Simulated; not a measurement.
## The vacancy V_F in ZnF2 (P4_2/mnm) at charge −1

One charge state (−1) of a vacancy in ZnF2 (P4_2/mnm), run in a cell of 72 host atoms with 1 F taken out.

Main program and level: unnamed code; plane-wave PAW DFT, PBEsol; relaxation and single points of a defect supercell at fixed charge in a uniform background.

## Step 1: The starting structure

The cell holds 71 atoms: 24 Zn and 47 F. Cell: a = 9.434 Å, b = 9.434 Å, c = 9.386 Å, α = 90.0°, β = 90.0°, γ = 90.0°. It derives from ZnF2 (space group P4_2/mnm). Nearest the centre at fractional (0.402, 0.598, 0.500): Zn25 at 2.03 Å, Zn67 at 2.04 Å, Zn61 at 2.04 Å, F47 at 2.62 Å, F34 at 2.88 Å, F32 at 2.88 Å, F28 at 2.88 Å, F27 at 2.88 Å. The cell carries charge −1.

The host's dielectric constants go in as inputs: (2.57, 2.57, 2.68) for the electrons alone, (8.79, 8.79, 6.75) with the ions, from a response run on this crystal (DFPT, PBEsol) at that run's own cell.

The cell's shortest repeat is 9.4 Å.

## Step 2: Relaxing the atoms, PBEsol

Random displacements of about 0.05 Å break the site symmetry at the start, so that the relaxation can reach a distorted minimum if there is one. Forces are taken at one point at (¼, ¼, ¼). The cell holds 1 electron more than the neutral one, with a uniform background that keeps it neutral on the whole.

Contents of qm1.relax/input.yaml:

```yaml
crystal:
  lattice:
    - [9.43438626, 0.0, 0.0]
    - [0.0, 9.43438626, 0.0]
    - [0.0, 0.0, 9.38579051]
  atoms:
    - { symbol: Zn, position: [0.25, 0.25, 0.16666667] }
    - { symbol: Zn, position: [0.0, 0.0, 0.0] }
    - { symbol: F, position: [0.34808194, 0.34808194, 0.0] }
    - { symbol: F, position: [0.40191806, 0.09808194, 0.16666667] }
    - { symbol: F, position: [0.15191806, 0.15191806, 0.0] }
    - { symbol: F, position: [0.09808194, 0.40191806, 0.16666667] }
    - { symbol: Zn, position: [0.25, 0.25, 0.5] }
    - { symbol: Zn, position: [0.0, 0.0, 0.33333333] }
    - { symbol: F, position: [0.34808194, 0.34808194, 0.33333333] }
    - { symbol: F, position: [0.40191806, 0.09808194, 0.5] }
    - { symbol: F, position: [0.15191806, 0.15191806, 0.33333333] }
    - { symbol: F, position: [0.09808194, 0.40191806, 0.5] }
    - { symbol: Zn, position: [0.25, 0.25, 0.83333333] }
    - { symbol: Zn, position: [0.0, 0.0, 0.66666667] }
    - { symbol: F, position: [0.34808194, 0.34808194, 0.66666667] }
    - { symbol: F, position: [0.40191806, 0.09808194, 0.83333333] }
    - { symbol: F, position: [0.15191806, 0.15191806, 0.66666667] }
    - { symbol: F, position: [0.09808194, 0.40191806, 0.83333333] }
    - { symbol: Zn, position: [0.25, 0.75, 0.16666667] }
    - { symbol: Zn, position: [0.0, 0.5, 0.0] }
    - { symbol: F, position: [0.34808194, 0.84808194, 0.0] }
    - { symbol: F, position: [0.40191806, 0.59808194, 0.16666667] }
    - { symbol: F, position: [0.15191806, 0.65191806, 0.0] }
    - { symbol: F, position: [0.09808194, 0.90191806, 0.16666667] }
    - { symbol: Zn, position: [0.25, 0.75, 0.5] }
    - { symbol: Zn, position: [0.0, 0.5, 0.33333333] }
    - { symbol: F, position: [0.34808194, 0.84808194, 0.33333333] }
    - { symbol: F, position: [0.15191806, 0.65191806, 0.33333333] }
    - { symbol: F, position: [0.09808194, 0.90191806, 0.5] }
    - { symbol: Zn, position: [0.25, 0.75, 0.83333333] }
    - { symbol: Zn, position: [0.0, 0.5, 0.66666667] }
    - { symbol: F, position: [0.34808194, 0.84808194, 0.66666667] }
    - { symbol: F, position: [0.40191806, 0.59808194, 0.83333333] }
    - { symbol: F, position: [0.15191806, 0.65191806, 0.66666667] }
    - { symbol: F, position: [0.09808194, 0.90191806, 0.83333333] }
    - { symbol: Zn, position: [0.75, 0.25, 0.16666667] }
    - { symbol: Zn, position: [0.5, 0.0, 0.0] }
    - { symbol: F, position: [0.84808194, 0.34808194, 0.0] }
    - { symbol: F, position: [0.90191806, 0.09808194, 0.16666667] }
    - { symbol: F, position: [0.65191806, 0.15191806, 0.0] }
    - { symbol: F, position: [0.59808194, 0.40191806, 0.16666667] }
    - { symbol: Zn, position: [0.75, 0.25, 0.5] }
    - { symbol: Zn, position: [0.5, 0.0, 0.33333333] }
    - { symbol: F, position: [0.84808194, 0.34808194, 0.33333333] }
    - { symbol: F, position: [0.90191806, 0.09808194, 0.5] }
    - { symbol: F, position: [0.65191806, 0.15191806, 0.33333333] }
    - { symbol: F, position: [0.59808194, 0.40191806, 0.5] }
    - { symbol: Zn, position: [0.75, 0.25, 0.83333333] }
    - { symbol: Zn, position: [0.5, 0.0, 0.66666667] }
    - { symbol: F, position: [0.84808194, 0.34808194, 0.66666667] }
    - { symbol: F, position: [0.90191806, 0.09808194, 0.83333333] }
    - { symbol: F, position: [0.65191806, 0.15191806, 0.66666667] }
    - { symbol: F, position: [0.59808194, 0.40191806, 0.83333333] }
    - { symbol: Zn, position: [0.75, 0.75, 0.16666667] }
    - { symbol: Zn, position: [0.5, 0.5, 0.0] }
    - { symbol: F, position: [0.84808194, 0.84808194, 0.0] }
    - { symbol: F, position: [0.90191806, 0.59808194, 0.16666667] }
    - { symbol: F, position: [0.65191806, 0.65191806, 0.0] }
    - { symbol: F, position: [0.59808194, 0.90191806, 0.16666667] }
    - { symbol: Zn, position: [0.75, 0.75, 0.5] }
    - { symbol: Zn, position: [0.5, 0.5, 0.33333333] }
    - { symbol: F, position: [0.84808194, 0.84808194, 0.33333333] }
    - { symbol: F, position: [0.90191806, 0.59808194, 0.5] }
    - { symbol: F, position: [0.65191806, 0.65191806, 0.33333333] }
    - { symbol: F, position: [0.59808194, 0.90191806, 0.5] }
    - { symbol: Zn, position: [0.75, 0.75, 0.83333333] }
    - { symbol: Zn, position: [0.5, 0.5, 0.66666667] }
    - { symbol: F, position: [0.84808194, 0.84808194, 0.66666667] }
    - { symbol: F, position: [0.90191806, 0.59808194, 0.83333333] }
    - { symbol: F, position: [0.65191806, 0.65191806, 0.66666667] }
    - { symbol: F, position: [0.59808194, 0.90191806, 0.83333333] }
  host:
    repeats: [2, 2, 3]
    atoms:
      - { symbol: Zn, position: [0.5, 0.5, 0.5] }
      - { symbol: Zn, position: [0.0, 0.0, 0.0] }
      - { symbol: F, position: [0.69616388, 0.69616388, 0.0] }
      - { symbol: F, position: [0.80383612, 0.19616388, 0.5] }
      - { symbol: F, position: [0.30383612, 0.30383612, 0.0] }
      - { symbol: F, position: [0.19616388, 0.80383612, 0.5] }
total_charge: -1
basis:
  ecutwfc: 420
  xc_grid: 2
hamiltonian:
  xc: pbesol
kpoints:
  mp_grid: { grid: [1, 1, 1], shift: [0.25, 0.25, 0.25] }
scf:
  occupations: { method: fixed }
  max_iter: 80
output:
  forces: true
  charged_corrections:
    epsilon: [2.57, 2.57, 2.68]
    static_epsilon: [8.79, 8.79, 6.75]
    defect_position: [0.401918, 0.598082, 0.5]
relax:
  f_tol: 0.02
  max_steps: 80
  random_displacement: { amplitude: 0.05, seed: 8733 }
checkpoint:
  write: "../qm1.relax.run"
  compress: false
  write_wavefunctions: true
  write_every: 100000
```

Command:

```console
$ dft run input.yaml --threads 4 --pin off --max-ram 7536MiB --backend cpu --events-out ev --progress --plain --runs-dir out
```

Numbers of over 12 decimals in the logs are rounded to 6 here.

The program printed:

```text
[... repeated set-up lines and file paths are left out, and long positions are rounded to six places ...]
Engine: dft, aarch64-unknown-linux-gnu
Pseudopotentials: kind: paw
Pseudopotential: Zn, paw, valence charge 12, recommended cutoff 420 eV (normal), Zn.paw
Pseudopotential: F, paw, valence charge 7, recommended cutoff 420 eV (normal), F.paw
Functional definition: PBEsol
  exchange = pbesol_x
  correlation = pbesol_c
Crystal: 71 atoms, lattice volume = 835.407 Å³
Basis set: ecut = 420 eV, 16327 PW (Γ), exchange–correlation on 128×128×128 points (8 copies of the dense FFT grid, shifted against one another)
Bands: 380, of which v1, the nominal top of the filled ones, is band 309 counted from 1 (308 counted from 0)
Symmetry: 1 space group operations
k-points: 1
Non-local potential: Zn, projectors of the file, l = 0: 2, l = 1: 2, l = 2: 3, l = 3: 1
Non-local potential: F, projectors of the file, l = 0: 2, l = 1: 2, l = 2: 1
PAW form: soft (Blöchl's): semilocal exchange-correlation on the pseudo side does not see the compensation charge
PAW frozen core: Zn, regenerated for the run's functional, and the local potential with it (the file was generated under x = pbe(κ = 0.804, μ = 0.219515), c = pbe(β = 0.066725))
PAW frozen core: F, regenerated for the run's functional, and the local potential with it (the file was generated under x = pbe(κ = 0.804, μ = 0.219515), c = pbe(β = 0.066725))
PAW one-centre angular grid: Zn, 590 points (default); XC on 64 Gauss nodes
PAW one-centre angular grid: F, 110 points (default); XC on 64 Gauss nodes
Initial density: superposition of atomic densities (neutral atoms scaled as one to the charged cell's electrons: chi_scale 0, normalization atom), corrected by the library's trained network
Initial wavefunctions: pseudopotential atomic-orbital guess
Functional: x = pbesol(κ = 0.804, μ = 0.123457), c = pbesol(β = 0.046)
SCF iter   1: F=—  HF=-116384.775549 eV  |F-HF|=—  |Δ(HF+E_count)|=         —  Δρ=2.42e-2  dr2=4.70e0  ethr=1.77e-3  ⟨swp⟩=5.0  Hψ=1233  notcnv=0  defer=69
preconditioner: auto → Resta (q_TF=auto, 2.595 Å⁻¹)  ε∞=5.1  [insulator: Δε(μ)=1.436 eV  Ē_g=15.721 eV  n_scr=250 (ndim 8)  ℏωp=31.9 eV  f_vac=0.124  ε∞_Penn≈5.1]
SCF iter   2: F=—  HF=-116383.570276 eV  |F-HF|=—  |Δ(HF+E_count)|=    1.21e0  Δρ=4.62e-3  dr2=4.89e-1  ethr=7.60e-4  ⟨swp⟩=3.0  Hψ=723  notcnv=0  defer=69
SCF iter   3: F=—  HF=-116383.473271 eV  |F-HF|=—  |Δ(HF+E_count)|=   9.70e-2  Δρ=2.44e-3  dr2=9.45e-2  ethr=7.91e-5  ⟨swp⟩=3.0  Hψ=317  notcnv=0  defer=69
SCF iter   4: F=—  HF=-116383.458755 eV  |F-HF|=—  |Δ(HF+E_count)|=   1.45e-2  Δρ=8.88e-4  dr2=6.62e-3  ethr=1.53e-5  ⟨swp⟩=2.0  Hψ=551  notcnv=0  defer=69
SCF iter   5: F=—  HF=-116383.460232 eV  |F-HF|=—  |Δ(HF+E_count)|=   1.48e-3  Δρ=4.58e-4  dr2=1.95e-3  ethr=1.07e-6  ⟨swp⟩=2.0  Hψ=577  notcnv=0  defer=69
SCF iter   6: F=—  HF=-116383.460597 eV  |F-HF|=—  |Δ(HF+E_count)|=   3.65e-4  Δρ=2.07e-4  dr2=5.21e-4  ethr=3.16e-7  ⟨swp⟩=2.0  Hψ=455  notcnv=0  defer=69
SCF iter   7: F=—  HF=-116383.460735 eV  |F-HF|=—  |Δ(HF+E_count)|=   1.38e-4  Δρ=1.00e-4  dr2=7.61e-5  ethr=8.43e-8  ⟨swp⟩=2.0  Hψ=574  notcnv=0  defer=69
SCF iter   8: F=-116383.460727 eV  HF=-116383.460727 eV  |F-HF|=2.36e-7  |Δ(HF+E_count)|=   7.54e-6  Δρ=2.34e-5  dr2=7.22e-6  ethr=1.62e-9  ⟨swp⟩=2.0  Hψ=1314  notcnv=0
SCF 1 converged in 8 iterations: F = -116383.460727 eV  dr2 = 7.22e-6
  greatest PAW one-centre occupation: 0.995 electrons in one spin orbital (limit 2), on the Zn atom at site 13 (counted from 0), in its partial waves of l = 2
relax step   1: F+E_penalty+E_count = -116383.46072744 eV  Δ(F+E_penalty+E_count) = +0.000e0 eV  max|allowed force component| = 7.432e-1 eV/Å  Δτ_max = 0.0000 Å  (8 SCF iters, dr2 threshold 1.00e-5 eV, accepted)
[... the SCF cycles and remarks between the steps are left out from here to the last step ...]
relax step   2: F+E_penalty+E_count = -116383.82105795 eV  Δ(F+E_penalty+E_count) = -3.603e-1 eV  max|allowed force component| = 5.742e-1 eV/Å  Δτ_max = 0.0513 Å  (6 SCF iters, dr2 threshold 3.45e-5 eV, accepted)
relax step   3: F+E_penalty+E_count = -116384.40499651 eV  Δ(F+E_penalty+E_count) = -5.839e-1 eV  max|allowed force component| = 5.758e-1 eV/Å  Δτ_max = 0.2000 Å  (8 SCF iters, dr2 threshold 2.06e-5 eV, accepted)
relax step   4: F+E_penalty+E_count = -116384.67799272 eV  Δ(F+E_penalty+E_count) = -2.730e-1 eV  max|allowed force component| = 3.095e-1 eV/Å  Δτ_max = 0.2000 Å  (6 SCF iters, dr2 threshold 1.00e-4 eV, accepted)
relax step   5: F+E_penalty+E_count = -116384.86058274 eV  Δ(F+E_penalty+E_count) = -1.826e-1 eV  max|allowed force component| = 4.036e-1 eV/Å  Δτ_max = 0.1677 Å  (7 SCF iters, dr2 threshold 2.77e-5 eV, accepted)
relax step   6: F+E_penalty+E_count = -116384.99993466 eV  Δ(F+E_penalty+E_count) = -1.394e-1 eV  max|allowed force component| = 1.961e-1 eV/Å  Δτ_max = 0.1699 Å  (6 SCF iters, dr2 threshold 4.71e-5 eV, accepted)
relax step   7: F+E_penalty+E_count = -116385.03816904 eV  Δ(F+E_penalty+E_count) = -3.823e-2 eV  max|allowed force component| = 1.625e-1 eV/Å  Δτ_max = 0.0934 Å  (7 SCF iters, dr2 threshold 9.07e-6 eV, accepted)
relax step   8: F+E_penalty+E_count = -116385.07643241 eV  Δ(F+E_penalty+E_count) = -3.826e-2 eV  max|allowed force component| = 5.169e-2 eV/Å  Δτ_max = 0.0727 Å  (7 SCF iters, dr2 threshold 6.23e-6 eV, accepted)
SCF iter   1: F=—  HF=-116385.097873 eV  |F-HF|=—  |Δ(HF+E_count)|=         —  Δρ=3.56e-3  dr2=4.21e-2  ethr=6.21e-5  ⟨swp⟩=5.0  Hψ=808  notcnv=0  defer=69
SCF iter   2: F=—  HF=-116385.082191 eV  |F-HF|=—  |Δ(HF+E_count)|=   1.57e-2  Δρ=1.63e-3  dr2=8.90e-3  ethr=6.82e-6  ⟨swp⟩=2.0  Hψ=630  notcnv=0  defer=69
SCF iter   3: F=—  HF=-116385.078932 eV  |F-HF|=—  |Δ(HF+E_count)|=   3.26e-3  Δρ=2.83e-4  dr2=3.82e-4  ethr=1.44e-6  ⟨swp⟩=2.0  Hψ=583  notcnv=0  defer=69
SCF iter   4: F=—  HF=-116385.078856 eV  |F-HF|=—  |Δ(HF+E_count)|=   7.69e-5  Δρ=1.06e-4  dr2=3.69e-5  ethr=6.19e-8  ⟨swp⟩=2.0  Hψ=581  notcnv=0  defer=65
SCF iter   5: F=—  HF=-116385.080698 eV  |F-HF|=—  |Δ(HF+E_count)|=   1.84e-3  Δρ=5.75e-5  dr2=1.72e-5  ethr=5.97e-9  ⟨swp⟩=2.0  Hψ=581  notcnv=0  defer=64
SCF iter   6: F=—  HF=-116385.080696 eV  |F-HF|=—  |Δ(HF+E_count)|=   2.05e-6  Δρ=1.16e-5  dr2=2.13e-6  ethr=2.78e-9  ⟨swp⟩=2.0  Hψ=581  notcnv=0  defer=64
SCF iter   7: F=—  HF=-116385.080696 eV  |F-HF|=—  |Δ(HF+E_count)|=   3.03e-8  Δρ=5.43e-6  dr2=4.70e-7  ethr=3.45e-10  ⟨swp⟩=2.0  Hψ=529  notcnv=0  defer=64
SCF iter   8: F=—  HF=-116385.080696 eV  |F-HF|=—  |Δ(HF+E_count)|=   4.56e-8  Δρ=4.86e-6  dr2=1.41e-7  ethr=7.60e-11  ⟨swp⟩=2.0  Hψ=589  notcnv=0  defer=64
SCF iter   9: F=-116385.080696 eV  HF=-116385.080696 eV  |F-HF|=1.16e-10  |Δ(HF+E_count)|=   6.11e-8  Δρ=1.11e-6  dr2=7.62e-9  ethr=1.62e-11  ⟨swp⟩=4.0  Hψ=1224  notcnv=0
SCF 9 converged in 9 iterations: F = -116385.080696 eV  dr2 = 7.62e-9
relax step   9: F+E_penalty+E_count = -116385.08069608 eV  Δ(F+E_penalty+E_count) = -4.264e-3 eV  max|allowed force component| = 1.579e-2 eV/Å  Δτ_max = 0.0259 Å  (9 SCF iters, accepted)
NSCF: frozen V_eff on 1 k-points
the band table was solved once a step of the walk had ended and its energy, with any forces and stress, was formed, with the checks that follow a solve (1425 applications of the Hamiltonian). They found nothing against the state; [...]
SCF converged after 9 iterations
Free energy (F): -116385.080696 eV
Harris-Foulkes:  -116385.080696 eV  (|F-HF|=1.16e-10)
Internal energy: -116385.080696 eV  (E = F + TS)
E sigma→0 (E₀):  -116385.080696 eV
Fermi energy:    5.208807 eV
--- Per-component energies (eV) ---
  E_band       = -1347.574717
  E_kinetic    = 12820.522161
  E_local      = -68927.937431  (includes V_loc(G=0)·N_el)
  E_nonlocal   = 18481.973120
  E_hartree    = 27600.035733
  E_xc         = -6896.118054
  E_vxc        = -5958.355690  (∫ρ·V_xc dr)
  E_paw        = -52298.697045  (= ΣΔE_a)
  E_vpaw       = -12963.936126  (= ΣTr[D̂ρ^β])
  E_aug_tail   = 0.086065  (compensation charges beyond the density's cutoff)
  E_ewald      = -47186.076568
  E_core_change = 21.131322  (= ΣΔE_core)
  E_smearing   = -0.000000  (= −TS)
  E_closure    = 0.000000  (closes the sum)
  E_deformation_potential = -11.850196  (in the stress; not in F)
  Σ components = -116385.080696   (vs F -116385.080696, Δ=0.00e0)
--- Forces (eV/Å), atoms counted from 1 ---
  atom   1  Zn    -0.00380310     0.00221647     0.00385019
  atom   2  Zn     0.00276782     0.00261828     0.00294239
  [... 6 atoms left out ...]
  atom   9  F     -0.00351467    -0.00730448    -0.00264278
  [... 5 atoms left out ...]
  atom  15  F     -0.00542441    -0.00406642    -0.00285689
  [... 9 atoms left out ...]
  atom  25  Zn     0.00391995    -0.00311970    -0.00063207
  [... 2 atoms left out ...]
  atom  28  F      0.00155270    -0.00607527    -0.00389854
  [... 5 atoms left out ...]
  atom  34  F      0.00553065    -0.00324707     0.00288937
  [... 12 atoms left out ...]
  atom  47  F      0.00040433    -0.00202423    -0.00290252
  [... 13 atoms left out ...]
  atom  61  Zn    -0.00735139     0.00691297     0.01472694
  [... 2 atoms left out ...]
  atom  64  F      0.00377472     0.00335956    -0.00492960
  [... 2 atoms left out ...]
  atom  67  Zn    -0.00205823     0.00174745    -0.01234011
  [... 2 atoms left out ...]
  atom  70  F      0.00190645     0.00472253    -0.00074526
  [... 1 atom left out ...]
  max |Σ_I F_I| component: 1.97e-5 eV/Å
--- Charged-cell corrections in eV (Makov–Payne, q = -1.000 e, ε = [8.790, 8.790, 6.750]) ---
  F (periodic)     = -116385.080696  (uncorrected; the corrections below are reported, never added to it)
  E_corr1          = +0.267975  (monopole, q²α_M/2ε̄L, of the cell on which ε is isotropic)
  F Makov-Payne    = -116384.812721  (F + E_corr1; no measured alignment; for a localised charge, not one spread in a band: unchecked)
  no potential alignment in this run, which stands beside a crystal: run the host's input off dft write-host-input, and read the two finished runs by dft place-levels (neither reads a slab, a wire or a sheet, whose cell leaves a vacuum)
--- Band table (eV) ---
  k-point 0: bands = ["-18.1930", "-18.0356", "-18.0302", "-18.0249", [... 372 left out ...] "16.9780", "16.9974", "17.0428", "17.0591"]
--- Relaxed structure (9 steps of the walk, 9 accepted, 0 SCFs on fresh bases) ---
  F+E_penalty+E_count = -116385.08069608 eV   max|allowed force component| = 1.579e-2 eV/Å
  atoms:
    - { symbol: Zn, position: [0.250273, 0.251047, 0.166766] }
    - { symbol: Zn, position: [-0.003198, 0.003077, -0.000219] }
    [... 6 atoms left out ...]
    - { symbol: F, position: [0.346386, 0.347387, 0.333706] }
    [... 5 atoms left out ...]
    - { symbol: F, position: [0.346526, 0.347410, 0.666124] }
    [... 9 atoms left out ...]
    - { symbol: Zn, position: [0.317593, 0.682430, 0.499617] }
    [... 2 atoms left out ...]
    - { symbol: F, position: [0.159190, 0.646400, 0.337103] }
    [... 5 atoms left out ...]
    - { symbol: F, position: [0.159260, 0.646143, 0.662454] }
    [... 12 atoms left out ...]
    - { symbol: F, position: [0.599993, 0.399629, 0.499912] }
    [... 13 atoms left out ...]
    - { symbol: Zn, position: [0.480854, 0.519040, 0.354577] }
    [... 2 atoms left out ...]
    - { symbol: F, position: [0.652777, 0.653146, 0.333640] }
    [... 2 atoms left out ...]
    - { symbol: Zn, position: [0.480384, 0.519611, 0.644352] }
    [... 2 atoms left out ...]
    - { symbol: F, position: [0.652979, 0.652961, 0.666064] }
    [... 1 atom left out ...]
```

Wall time 2.6 min (4 threads of Arm Neoverse V1, shared host); peak memory 2 GiB.

Relaxation path:

```csv
step,energy less that of the first step (eV),largest force component (eV/Å)
1,0.0000,0.7432
2,-0.3603,0.5742
3,-0.9443,0.5758
4,-1.2173,0.3095
5,-1.3999,0.4036
6,-1.5392,0.1961
7,-1.5774,0.1625
8,-1.6157,0.0517
9,-1.6200,0.0158
```

The atoms that moved most (Å, from the sites as typed, ahead of the random displacement, the mean shift of all atoms taken out):

```csv
atom,dx,dy,dz,length
Zn25,0.639,-0.638,-0.002,0.903
Zn67,-0.184,0.185,-0.208,0.333
Zn61,-0.179,0.179,0.201,0.324
F34,0.071,-0.055,-0.038,0.097
F28,0.070,-0.052,0.037,0.095
F27,0.050,-0.068,0.039,0.093
F29,-0.068,0.062,0.000,0.092
F32,0.049,-0.066,-0.038,0.090
```

The largest force component ends at 0.0158 eV/Å, within the tolerance of 0.02 eV/Å. The energy fell by 1.62 eV, counted from the randomly displaced start.

Neighbours of the ideal centre at the end:

```csv
atom,distance (Å)
Zn25,1.125
Zn67,1.712
Zn61,1.724
F47,2.645
F34,2.788
F27,2.791
F28,2.791
F32,2.792
```

(Part 1 of 2 ends here.)

[Logs are printed without paths, hosts, clocks, repeated set-up lines and the standing remarks that a program may print on its own settings, such as how far it seeks lower states.]

[Hosts, paths, dates, database ids (printed as entryN), source tags and the programs' standing remarks are cut or masked in the printed files.]

[A defect's name tells the site on which it was built; relaxed atoms can leave that site.]

[For some hosts the program warned that the k-mesh of the response run may be too coarse for force constants and the static dielectric constant; such warnings are not shown here.]
